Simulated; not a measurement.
## Se_F-Ge_Y (+1) in a 64-atom cell of YF3 (Pnma)

One charge state (+1) of a complex in YF3 (Pnma), run in a cell of 64 host atoms with 1 F and 1 Y taken out and 1 Se and 1 Ge put in.

Main program and level: unnamed code; plane-wave PAW DFT, PBEsol; relaxation and single points of a defect supercell at fixed charge in a uniform background.

**1. Set-up**

The cell holds 64 atoms: 15 Y, 47 F, 1 Ge and 1 Se. Its edges and angles: a = 9.320 Å, b = 9.320 Å, c = 8.738 Å, α = 90.0°, β = 90.0°, γ = 85.6°. It derives from YF3 (space group Pnma). Nearest the centre at fractional (0.402, 0.348, 0.662): Se51 at 1.14 Å, Ge37 at 1.14 Å, F41 at 2.27 Å, F58 at 2.27 Å, F63 at 2.29 Å, F47 at 2.29 Å, F56 at 2.70 Å, F11 at 2.93 Å. The cell carries charge +1.

Known beforehand: the electronic dielectric constant, (2.82, 2.74, 2.68), and the static one, (10.04, 9.91, 15.72), computed on the host (DFPT, PBEsol).

The cell's shortest repeat is 8.7 Å.

The total moment is held at 1 μB.

**2. Relaxing the atoms, PBEsol**

The atoms start from small random displacements, which break the site symmetry. Forces are taken at the zone centre alone. The cell holds 1 electron fewer than the neutral one, with a uniform background that keeps it neutral on the whole. The electron count is odd, so at least one spin is unpaired; this run locks the moment at 1 μB.

qp1_M1.relax/input.yaml reads:

```yaml
crystal:
  lattice:
    - [6.33103601, 6.83936156, 0.0]
    - [-6.33103601, 6.83936156, 0.0]
    - [0.0, 0.0, 8.73806166]
  atoms:
    - { symbol: "Y", position: [0.19045052, 0.55954948, 0.46932742] }
    - { symbol: "Y", position: [0.69045052, 0.05954948, 0.46932742] }
    - { symbol: "Y", position: [0.05954948, 0.19045052, 0.21932742] }
    - { symbol: "Y", position: [0.55954948, 0.69045052, 0.21932742] }
    - { symbol: "Y", position: [0.44045052, 0.30954948, 0.28067258] }
    - { symbol: "Y", position: [0.94045052, 0.80954948, 0.28067258] }
    - { symbol: "Y", position: [0.30954948, 0.94045052, 0.03067258] }
    - { symbol: "Y", position: [0.80954948, 0.44045052, 0.03067258] }
    - { symbol: F, position: [0.30095837, 0.13589914, 0.1890046] }
    - { symbol: F, position: [0.80095837, 0.63589914, 0.1890046] }
    - { symbol: F, position: [0.44904163, 0.11410086, 0.4390046] }
    - { symbol: F, position: [0.94904163, 0.61410086, 0.4390046] }
    - { symbol: F, position: [0.36410086, 0.69904163, 0.0609954] }
    - { symbol: F, position: [0.86410086, 0.19904163, 0.0609954] }
    - { symbol: F, position: [0.38589914, 0.55095837, 0.3109954] }
    - { symbol: F, position: [0.88589914, 0.05095837, 0.3109954] }
    - { symbol: F, position: [0.38655222, 0.86344778, 0.29472565] }
    - { symbol: F, position: [0.88655222, 0.36344778, 0.29472565] }
    - { symbol: F, position: [0.36344778, 0.38655222, 0.04472565] }
    - { symbol: F, position: [0.86344778, 0.88655222, 0.04472565] }
    - { symbol: F, position: [0.13655222, 0.11344778, 0.45527435] }
    - { symbol: F, position: [0.63655222, 0.61344778, 0.45527435] }
    - { symbol: F, position: [0.11344778, 0.63655222, 0.20527435] }
    - { symbol: F, position: [0.61344778, 0.13655222, 0.20527435] }
    - { symbol: F, position: [0.11410086, 0.94904163, 0.1890046] }
    - { symbol: F, position: [0.61410086, 0.44904163, 0.1890046] }
    - { symbol: F, position: [0.13589914, 0.80095837, 0.4390046] }
    - { symbol: F, position: [0.63589914, 0.30095837, 0.4390046] }
    - { symbol: F, position: [0.05095837, 0.38589914, 0.0609954] }
    - { symbol: F, position: [0.55095837, 0.88589914, 0.0609954] }
    - { symbol: F, position: [0.19904163, 0.36410086, 0.3109954] }
    - { symbol: F, position: [0.69904163, 0.86410086, 0.3109954] }
    - { symbol: "Y", position: [0.19045052, 0.55954948, 0.96932742] }
    - { symbol: "Y", position: [0.69045052, 0.05954948, 0.96932742] }
    - { symbol: "Y", position: [0.05954948, 0.19045052, 0.71932742] }
    - { symbol: "Y", position: [0.55954948, 0.69045052, 0.71932742] }
    - { symbol: Ge, position: [0.44045052, 0.30954948, 0.78067258] }
    - { symbol: "Y", position: [0.94045052, 0.80954948, 0.78067258] }
    - { symbol: "Y", position: [0.30954948, 0.94045052, 0.53067258] }
    - { symbol: "Y", position: [0.80954948, 0.44045052, 0.53067258] }
    - { symbol: F, position: [0.30095837, 0.13589914, 0.6890046] }
    - { symbol: F, position: [0.80095837, 0.63589914, 0.6890046] }
    - { symbol: F, position: [0.44904163, 0.11410086, 0.9390046] }
    - { symbol: F, position: [0.94904163, 0.61410086, 0.9390046] }
    - { symbol: F, position: [0.36410086, 0.69904163, 0.5609954] }
    - { symbol: F, position: [0.86410086, 0.19904163, 0.5609954] }
    - { symbol: F, position: [0.38589914, 0.55095837, 0.8109954] }
    - { symbol: F, position: [0.88589914, 0.05095837, 0.8109954] }
    - { symbol: F, position: [0.38655222, 0.86344778, 0.79472565] }
    - { symbol: F, position: [0.88655222, 0.36344778, 0.79472565] }
    - { symbol: Se, position: [0.36344778, 0.38655222, 0.54472565] }
    - { symbol: F, position: [0.86344778, 0.88655222, 0.54472565] }
    - { symbol: F, position: [0.13655222, 0.11344778, 0.95527435] }
    - { symbol: F, position: [0.63655222, 0.61344778, 0.95527435] }
    - { symbol: F, position: [0.11344778, 0.63655222, 0.70527435] }
    - { symbol: F, position: [0.61344778, 0.13655222, 0.70527435] }
    - { symbol: F, position: [0.11410086, 0.94904163, 0.6890046] }
    - { symbol: F, position: [0.61410086, 0.44904163, 0.6890046] }
    - { symbol: F, position: [0.13589914, 0.80095837, 0.9390046] }
    - { symbol: F, position: [0.63589914, 0.30095837, 0.9390046] }
    - { symbol: F, position: [0.05095837, 0.38589914, 0.5609954] }
    - { symbol: F, position: [0.55095837, 0.88589914, 0.5609954] }
    - { symbol: F, position: [0.19904163, 0.36410086, 0.8109954] }
    - { symbol: F, position: [0.69904163, 0.86410086, 0.8109954] }
  host:
    repeats: [1, 1, 2]
    atoms:
      - { symbol: "Y", position: [0.19045052, 0.55954948, 0.93865484] }
      - { symbol: "Y", position: [0.69045052, 0.05954948, 0.93865484] }
      # ... 30 more atoms of the perfect host
total_charge: 1
basis:
  ecutwfc: 420
  xc_grid: 2
hamiltonian:
  xc: pbesol
kpoints:
  mp_grid: { grid: [1, 1, 1] }
magnetization:
  spin_polarized: true
  initial_magnetization: 1
  spin_locking: { lock_magnetization: hard }
scf:
  occupations: { method: fixed }
  max_iter: 80
output:
  forces: true
  charged_corrections:
    epsilon: [2.82, 2.74, 2.68]
    static_epsilon: [10.04, 9.91, 15.72]
    defect_position: [0.402248, 0.347752, 0.66232]
relax:
  f_tol: 0.02
  max_steps: 80
  random_displacement: { seed: 5188 }
checkpoint:
  write: "../qp1_M1.relax.run"
  compress: false
  write_wavefunctions: true
  write_every: 100000
```

Run with:

```sh
$ dft run input.yaml --threads 4 --pin off --max-ram 6594MiB --backend cpu --events-out ev --progress --plain --runs-dir out
```

Numbers of over 12 decimals in the logs are rounded to 6 here.

Output:

```text
[... repeated set-up lines and file paths are left out, and long positions are rounded to six places ...]
Engine: dft, aarch64-unknown-linux-gnu
Pseudopotentials: kind: paw
Pseudopotential: Y, paw, valence charge 11, recommended cutoff 420 eV (normal), Y.paw
Pseudopotential: F, paw, valence charge 7, recommended cutoff 420 eV (normal), F.paw
Pseudopotential: Ge, paw, valence charge 14, recommended cutoff 420 eV (normal), Ge.paw
Pseudopotential: Se, paw, valence charge 16, recommended cutoff 420 eV (normal), Se.paw
Functional definition: PBEsol
  exchange = pbesol_x
  correlation = pbesol_c
Crystal: 64 atoms, lattice volume = 756.720 Å³
Basis set: ecut = 420 eV, 14795 PW (Γ), exchange–correlation on 128×128×120 points (8 copies of the dense FFT grid, shifted against one another)
Bands: 326, of which v1, the nominal top of the filled ones, is band 262 counted from 1 (261 counted from 0)
Symmetry: 1 space group operations
k-points: 1
Non-local potential: Y, projectors of the file, l = 0: 3, l = 1: 2, l = 2: 2, l = 3: 1
Non-local potential: F, projectors of the file, l = 0: 2, l = 1: 2, l = 2: 1
Non-local potential: Ge, projectors of the file, l = 0: 2, l = 1: 2, l = 2: 3, l = 3: 1
Non-local potential: Se, projectors of the file, l = 0: 2, l = 1: 2, l = 2: 3, l = 3: 1
PAW form: soft (Blöchl's): semilocal exchange-correlation on the pseudo side does not see the compensation charge
PAW frozen core: Y, regenerated for the run's functional, and the local potential with it (the file was generated under x = pbe(κ = 0.804, μ = 0.219515), c = pbe(β = 0.066725))
PAW frozen core: F, regenerated for the run's functional, and the local potential with it (the file was generated under x = pbe(κ = 0.804, μ = 0.219515), c = pbe(β = 0.066725))
PAW frozen core: Ge, regenerated for the run's functional, and the local potential with it (the file was generated under x = pbe(κ = 0.804, μ = 0.219515), c = pbe(β = 0.066725))
PAW frozen core: Se, regenerated for the run's functional, and the local potential with it (the file was generated under x = pbe(κ = 0.804, μ = 0.219515), c = pbe(β = 0.066725))
PAW one-centre angular grid: Y, 590 points (default); XC on 64 Gauss nodes
PAW one-centre angular grid: F, 110 points (default); XC on 64 Gauss nodes
PAW one-centre angular grid: Ge, 590 points (default); XC on 64 Gauss nodes
PAW one-centre angular grid: Se, 590 points (default); XC on 64 Gauss nodes
Initial density: superposition of atomic densities (chi_scale 0.1, normalization cell, long waves kept (reshape's long-wave potential 0.52 eV rms))
Starting moments: Σ|m| = 1 μB on 64 of 64 sites
Initial wavefunctions: pseudopotential atomic-orbital guess
Functional: x = pbesol(κ = 0.804, μ = 0.123457), c = pbesol(β = 0.046)
SCF iter   1: F=—  HF=-104382.886941 eV  |F-HF|=—  |Δ(HF+E_count)|=         —  Δρ=6.16e-2 (↑5.92e-2 ↓6.16e-2)  dr2=1.36e2  dr2_m=2.10e-1  M=1.000 μB ∫|m|=1.076 μB  β_m=0.30  ethr=3.10e-3  ⟨swp⟩=5.0  Hψ=2206  notcnv=0  defer=124
preconditioner: auto → Resta (q_TF=auto, 2.565 Å⁻¹)  ε∞=4.5  [insulator: Δε(μ)=0.103 eV  Ē_g=15.765 eV  n_scr=218 (ndim 8)  ℏωp=29.4 eV  f_vac=0.000  ε∞_Penn≈4.5]
spin=Collinear: Resta preconditioning applied to the charge; magnetization (m = ρ↑ − ρ↓) channel mixes plain (no charge-response kernel on spin).
SCF iter   2: F=—  HF=-104356.431070 eV  |F-HF|=—  |Δ(HF+E_count)|=    2.65e1  Δρ=2.75e-2 (↑2.45e-2 ↓2.75e-2)  dr2=3.55e1  dr2_m=2.13e-1  M=1.000 μB ∫|m|=1.069 μB  β_m=0.40  ethr=3.10e-3  ⟨swp⟩=3.5  Hψ=1239  notcnv=0  defer=123
SCF iter   3: F=—  HF=-104348.948334 eV  |F-HF|=—  |Δ(HF+E_count)|=    7.48e0  Δρ=1.70e-2 (↑1.19e-2 ↓1.70e-2)  dr2=6.58e0  dr2_m=2.41e-1  M=1.000 μB ∫|m|=1.155 μB  β_m=0.46  ethr=3.10e-3  ⟨swp⟩=3.0  Hψ=1016  notcnv=0  defer=124
SCF iter   4: F=—  HF=-104347.501189 eV  |F-HF|=—  |Δ(HF+E_count)|=    1.45e0  Δρ=7.94e-3 (↑6.39e-3 ↓7.94e-3)  dr2=1.84e0  dr2_m=8.28e-2  M=1.000 μB ∫|m|=1.141 μB  β_m=0.61  ethr=1.26e-3  ⟨swp⟩=2.0  Hψ=1229  notcnv=0  defer=123
SCF iter   5: F=—  HF=-104347.130780 eV  |F-HF|=—  |Δ(HF+E_count)|=   3.70e-1  Δρ=2.55e-3 (↑2.27e-3 ↓2.55e-3)  dr2=1.93e-1  dr2_m=2.17e-3  M=1.000 μB ∫|m|=1.138 μB  β_m=0.66  ethr=3.53e-4  ⟨swp⟩=3.0  Hψ=1053  notcnv=0  defer=125
SCF iter   6: F=—  HF=-104347.139292 eV  |F-HF|=—  |Δ(HF+E_count)|=   8.51e-3  Δρ=1.20e-3 (↑1.17e-3 ↓1.20e-3)  dr2=3.63e-2  dr2_m=1.38e-4  M=1.000 μB ∫|m|=1.140 μB  β_m=0.71  ethr=3.69e-5  ⟨swp⟩=3.0  Hψ=994  notcnv=0  defer=125
SCF iter   7: F=—  HF=-104347.146411 eV  |F-HF|=—  |Δ(HF+E_count)|=   7.12e-3  Δρ=7.25e-4 (↑7.16e-4 ↓7.25e-4)  dr2=1.11e-2  dr2_m=2.15e-5  M=1.000 μB ∫|m|=1.138 μB  β_m=0.66  ethr=6.94e-6  ⟨swp⟩=3.0  Hψ=1062  notcnv=0  defer=125
SCF iter   8: F=—  HF=-104347.147156 eV  |F-HF|=—  |Δ(HF+E_count)|=   7.45e-4  Δρ=1.83e-4 (↑1.76e-4 ↓1.83e-4)  dr2=7.35e-4  dr2_m=8.51e-6  M=1.000 μB ∫|m|=1.138 μB  β_m=0.79  ethr=2.13e-6  ⟨swp⟩=2.0  Hψ=1005  notcnv=0  defer=125
SCF iter   9: F=—  HF=-104347.149271 eV  |F-HF|=—  |Δ(HF+E_count)|=   2.12e-3  Δρ=1.15e-4 (↑1.04e-4 ↓1.15e-4)  dr2=2.33e-4  dr2_m=1.48e-6  M=1.000 μB ∫|m|=1.138 μB  β_m=0.69  ethr=1.41e-7  ⟨swp⟩=2.0  Hψ=1058  notcnv=0  defer=124
SCF iter  10: F=—  HF=-104347.149278 eV  |F-HF|=—  |Δ(HF+E_count)|=   6.35e-6  Δρ=3.24e-5 (↑3.17e-5 ↓3.24e-5)  dr2=2.08e-5  dr2_m=3.49e-7  M=1.000 μB ∫|m|=1.138 μB  β_m=0.68  ethr=4.45e-8  ⟨swp⟩=2.0  Hψ=1055  notcnv=0  defer=124
SCF iter  11: F=—  HF=-104347.149285 eV  |F-HF|=—  |Δ(HF+E_count)|=   7.45e-6  Δρ=1.18e-5 (↑1.09e-5 ↓1.18e-5)  dr2=3.86e-6  dr2_m=5.97e-8  M=1.000 μB ∫|m|=1.138 μB  β_m=0.75  ethr=1.91e-9  ⟨swp⟩=3.0  Hψ=1706  notcnv=0
SCF iter  12: F=-104347.149288 eV  HF=-104347.149288 eV  |F-HF|=2.24e-7  |Δ(HF+E_count)|=   2.93e-6  Δρ=7.47e-6 (↑7.47e-6 ↓6.74e-6)  dr2=1.14e-6  dr2_m=5.19e-9  M=1.000 μB ∫|m|=1.138 μB  ethr=7.37e-10  ⟨swp⟩=3.0  Hψ=1706  notcnv=0
SCF 1 converged in 12 iterations: F = -104347.149288 eV  dr2 = 1.14e-6
  greatest PAW one-centre occupation: 1.000 electrons in one spin orbital (limit 2), on the Se atom at site 50 (counted from 0), in its partial waves of l = 2
relax step   1: F+E_penalty+E_count = -104347.14928766 eV  Δ(F+E_penalty+E_count) = +0.000e0 eV  max|allowed force component| = 1.256e1 eV/Å  Δτ_max = 0.0000 Å  (12 SCF iters, dr2 threshold 1.00e-5 eV, accepted)
[... the SCF cycles and remarks between the steps are left out from here to the last step ...]
relax step   2: F+E_penalty+E_count = -104350.87275979 eV  Δ(F+E_penalty+E_count) = -3.723e0 eV  max|allowed force component| = 2.588e0 eV/Å  Δτ_max = 0.1902 Å  (6 SCF iters, dr2 threshold 1.00e-4 eV, accepted)
[...]
relax step   8: F+E_penalty+E_count = -104353.26751001 eV  Δ(F+E_penalty+E_count) = +2.596e-2 eV  max|allowed force component| = 1.099e0 eV/Å  Δτ_max = 0.1630 Å  (6 SCF iters, dr2 threshold 3.15e-5 eV, rejected (line search))
relax step   9: F+E_penalty+E_count = -104353.38226133 eV  Δ(F+E_penalty+E_count) = -8.879e-2 eV  max|allowed force component| = 4.365e-1 eV/Å  Δτ_max = 0.0815 Å  (9 SCF iters, accepted)
relax step  10: F+E_penalty+E_count = -104353.48003685 eV  Δ(F+E_penalty+E_count) = -9.778e-2 eV  max|allowed force component| = 3.095e-1 eV/Å  Δτ_max = 0.0977 Å  (6 SCF iters, dr2 threshold 1.00e-4 eV, accepted)
relax step  11: F+E_penalty+E_count = -104353.46429141 eV  Δ(F+E_penalty+E_count) = +1.575e-2 eV  max|allowed force component| = 1.041e0 eV/Å  Δτ_max = 0.1465 Å  (6 SCF iters, dr2 threshold 4.81e-5 eV, rejected (line search))
relax step  12: F+E_penalty+E_count = -104353.53923013 eV  Δ(F+E_penalty+E_count) = -5.919e-2 eV  max|allowed force component| = 1.513e-1 eV/Å  Δτ_max = 0.0733 Å  (9 SCF iters, accepted)
relax step  13: F+E_penalty+E_count = -104353.53999535 eV  Δ(F+E_penalty+E_count) = -7.652e-4 eV  max|allowed force component| = 4.827e-1 eV/Å  Δτ_max = 0.0454 Å  (6 SCF iters, dr2 threshold 5.47e-6 eV, accepted)
relax step  14: F+E_penalty+E_count = -104353.54922464 eV  Δ(F+E_penalty+E_count) = -9.229e-3 eV  max|allowed force component| = 2.203e-2 eV/Å  Δτ_max = 0.0220 Å  (5 SCF iters, dr2 threshold 5.57e-5 eV, accepted)
relax step  15: F+E_penalty+E_count = -104353.54922552 eV  Δ(F+E_penalty+E_count) = -8.721e-7 eV  max|allowed force component| = 2.091e-2 eV/Å  Δτ_max = 0.0000 Å  (4 SCF iters, accepted)
SCF iter   1: F=—  HF=-104353.548090 eV  |F-HF|=—  |Δ(HF+E_count)|=         —  Δρ=1.70e-4 (↑1.67e-4 ↓1.70e-4)  dr2=4.34e-4  dr2_m=7.93e-6  M=1.000 μB ∫|m|=1.120 μB  β_m=0.30  ethr=2.88e-6  ⟨swp⟩=4.0  Hψ=1193  notcnv=0  defer=125
SCF iter   2: F=—  HF=-104353.548023 eV  |F-HF|=—  |Δ(HF+E_count)|=   6.72e-5  Δρ=1.16e-4 (↑1.14e-4 ↓1.16e-4)  dr2=1.91e-4  dr2_m=3.97e-6  M=1.000 μB ∫|m|=1.120 μB  β_m=0.59  ethr=8.31e-8  ⟨swp⟩=2.0  Hψ=1181  notcnv=0  defer=120
SCF iter   3: F=—  HF=-104353.547982 eV  |F-HF|=—  |Δ(HF+E_count)|=   4.15e-5  Δρ=1.42e-5 (↑1.41e-5 ↓1.42e-5)  dr2=3.26e-6  dr2_m=5.57e-8  M=1.000 μB ∫|m|=1.120 μB  β_m=0.65  ethr=3.65e-8  ⟨swp⟩=2.0  Hψ=1056  notcnv=0  defer=120
SCF iter   4: F=—  HF=-104353.549403 eV  |F-HF|=—  |Δ(HF+E_count)|=   1.42e-3  Δρ=6.22e-6 (↑6.22e-6 ↓6.20e-6)  dr2=7.75e-7  dr2_m=5.02e-9  M=1.000 μB ∫|m|=1.120 μB  β_m=0.72  ethr=6.22e-10  ⟨swp⟩=2.0  Hψ=1015  notcnv=0  defer=120
SCF iter   5: F=-104353.549403 eV  HF=-104353.549403 eV  |F-HF|=1.08e-8  |Δ(HF+E_count)|=   5.67e-8  Δρ=1.35e-6 (↑1.33e-6 ↓1.35e-6)  dr2=5.08e-8  dr2_m=9.76e-11  M=1.000 μB ∫|m|=1.120 μB  ethr=1.91e-11  ⟨swp⟩=2.0  Hψ=2196  notcnv=0
SCF 16 converged in 5 iterations: F = -104353.549403 eV  dr2 = 5.08e-8
relax step  16: F+E_penalty+E_count = -104353.54940292 eV  Δ(F+E_penalty+E_count) = -1.774e-4 eV  max|allowed force component| = 1.114e-2 eV/Å  Δτ_max = 0.0041 Å  (5 SCF iters, accepted)
NSCF: frozen V_eff on 1 k-points
the band table was solved once a step of the walk had ended and its energy, with any forces and stress, was formed, with the checks that follow a solve (2650 applications of the Hamiltonian). They found nothing against the state; [...]
SCF converged after 5 iterations
Magnetization: 1.0000 μB (262.0000 up, 261.0000 down)
Absolute magnetization: 1.0910 μB (∫|ρ↑−ρ↓|, with the PAW one-centre terms)
Spin contamination: 0.0025 ħ² per cell (⟨S²⟩ above its minimum at these occupations)
Per-site moments (μB) at R_I (Å): [(-0.00137247, 0.918609), (8.98371056951149e-5, 0.897994), (2.2316104042878182e-5, 0.924571), [... 61 left out ...]
Free energy (F): -104353.549403 eV
Harris-Foulkes:  -104353.549403 eV  (|F-HF|=1.08e-8)
Internal energy: -104353.549403 eV  (E = F + TS)
E sigma→0 (E₀):  -104353.549403 eV
Fermi energy:    8.224096 (↑ 8.224096, ↓ 8.022167) eV
--- Per-component energies (eV) ---
  E_band       = -2899.598965
  E_kinetic    = 14516.990074
  E_local      = -36647.014674  (includes V_loc(G=0)·N_el)
  E_nonlocal   = 4063.724952
  E_hartree    = 13558.413568
  E_xc         = -6471.365843
  E_vxc        = -7931.716378  (∫ρ·V_xc dr)
  E_paw        = -54557.600159  (= ΣΔE_a)
  E_vpaw       = -4018.507510  (= ΣTr[D̂ρ^β])
  E_aug_tail   = 0.095979  (compensation charges beyond the density's cutoff)
  E_ewald      = -38822.946083
  E_core_change = 6.152782  (= ΣΔE_core)
  E_smearing   = -0.000000  (= −TS)
  E_closure    = -0.000000  (closes the sum)
  E_deformation_potential = 16.985463  (in the stress; not in F)
  Σ components = -104353.549403   (vs F -104353.549403, Δ=0.00e0)
--- Forces (eV/Å), atoms counted from 1 ---
  atom   1  Y      0.00306295    -0.00081790     0.00658461
  atom   2  Y     -0.00405328     0.00077964     0.00189127
  [... 8 atoms left out ...]
  atom  11  F      0.00105155     0.00048742    -0.00179843
  [... 16 atoms left out ...]
  atom  28  F      0.00047013    -0.00053790    -0.00166200
  [... 8 atoms left out ...]
  atom  37  Ge    -0.00128223     0.00093209    -0.00758215
  [... 3 atoms left out ...]
  atom  41  F      0.00054832    -0.00024651     0.00104159
  [... 5 atoms left out ...]
  atom  47  F      0.00036640     0.00239049    -0.00016948
  [... 3 atoms left out ...]
  atom  51  Se    -0.00269420    -0.00021159    -0.00508817
  [... 4 atoms left out ...]
  atom  56  F      0.00059984    -0.00015693     0.00274962
  [... 1 atom left out ...]
  atom  58  F     -0.00008977     0.00003329     0.00057553
  [... 4 atoms left out ...]
  atom  63  F      0.00206558    -0.00191772     0.00029548
  [... 1 atom left out ...]
  max |Σ_I F_I| component: 9.67e-5 eV/Å
--- Charged-cell corrections in eV (Makov–Payne, q = +1.000 e, ε = [10.040, 9.910, 15.720]) ---
  F (periodic)     = -104353.549403  (uncorrected; the corrections below are reported, never added to it)
  E_corr1          = +0.187644  (monopole, q²α_M/2ε̄L, of the cell on which ε is isotropic)
  F Makov-Payne    = -104353.361759  (F + E_corr1; no measured alignment; for a localised charge, not one spread in a band: unchecked)
  no potential alignment in this run, which stands beside a crystal: run the host's input off dft write-host-input, and read the two finished runs by dft place-levels (neither reads a slab, a wire or a sheet, whose cell leaves a vacuum)
--- Band table (eV) ---
  k-point 0 ↑: bands = ["-38.8438", "-38.8368", "-38.6177", "-38.5618", [... 318 left out ...] "15.7745", "15.8597", "15.8703", "15.8994"]
  k-point 0 ↓: bands = ["-38.7100", "-38.7001", "-38.5328", "-38.4860", [... 318 left out ...] "15.7767", "15.8636", "15.8756", "15.9084"]
--- Relaxed structure (16 steps of the walk, 14 accepted, 0 SCFs on fresh bases) ---
  F+E_penalty+E_count = -104353.54940292 eV   max|allowed force component| = 1.114e-2 eV/Å
  atoms:
    - { symbol: Y, position: [0.185038, 0.565202, 0.464255] }
    - { symbol: Y, position: [0.694963, 0.055263, 0.481170] }
    [... 8 atoms left out ...]
    - { symbol: F, position: [0.459720, 0.096614, 0.420857] }
    [... 16 atoms left out ...]
    - { symbol: F, position: [0.653637, 0.290499, 0.420820] }
    [... 8 atoms left out ...]
    - { symbol: Ge, position: [0.421297, 0.328873, 0.849584] }
    [... 3 atoms left out ...]
    - { symbol: F, position: [0.290593, 0.126424, 0.679774] }
    [... 5 atoms left out ...]
    - { symbol: F, position: [0.398545, 0.538893, 0.839942] }
    [... 3 atoms left out ...]
    - { symbol: Se, position: [0.397411, 0.352880, 0.589767] }
    [... 4 atoms left out ...]
    - { symbol: F, position: [0.633638, 0.116589, 0.713917] }
    [... 1 atom left out ...]
    - { symbol: F, position: [0.623879, 0.459625, 0.679839] }
    [... 4 atoms left out ...]
    - { symbol: F, position: [0.211274, 0.351717, 0.839883] }
    [... 1 atom left out ...]
```

It took 2.3 min on 4 threads of Arm Neoverse V2, shared host; peak memory 1.7 GiB; 9.1 min of CPU time.

(Continued in part 2 of 3.)

[Logs are printed without paths, hosts, clocks, repeated set-up lines and the standing remarks that a program may print on its own settings, such as how far it seeks lower states.]

[Hosts, paths, dates, database ids (printed as entryN), source tags and the programs' standing remarks are cut or masked in the printed files.]

[A defect's name tells the site on which it was built; relaxed atoms can leave that site.]

[For some hosts the program warned that the k-mesh of the response run may be too coarse for force constants and the static dielectric constant; such warnings are not shown here.]
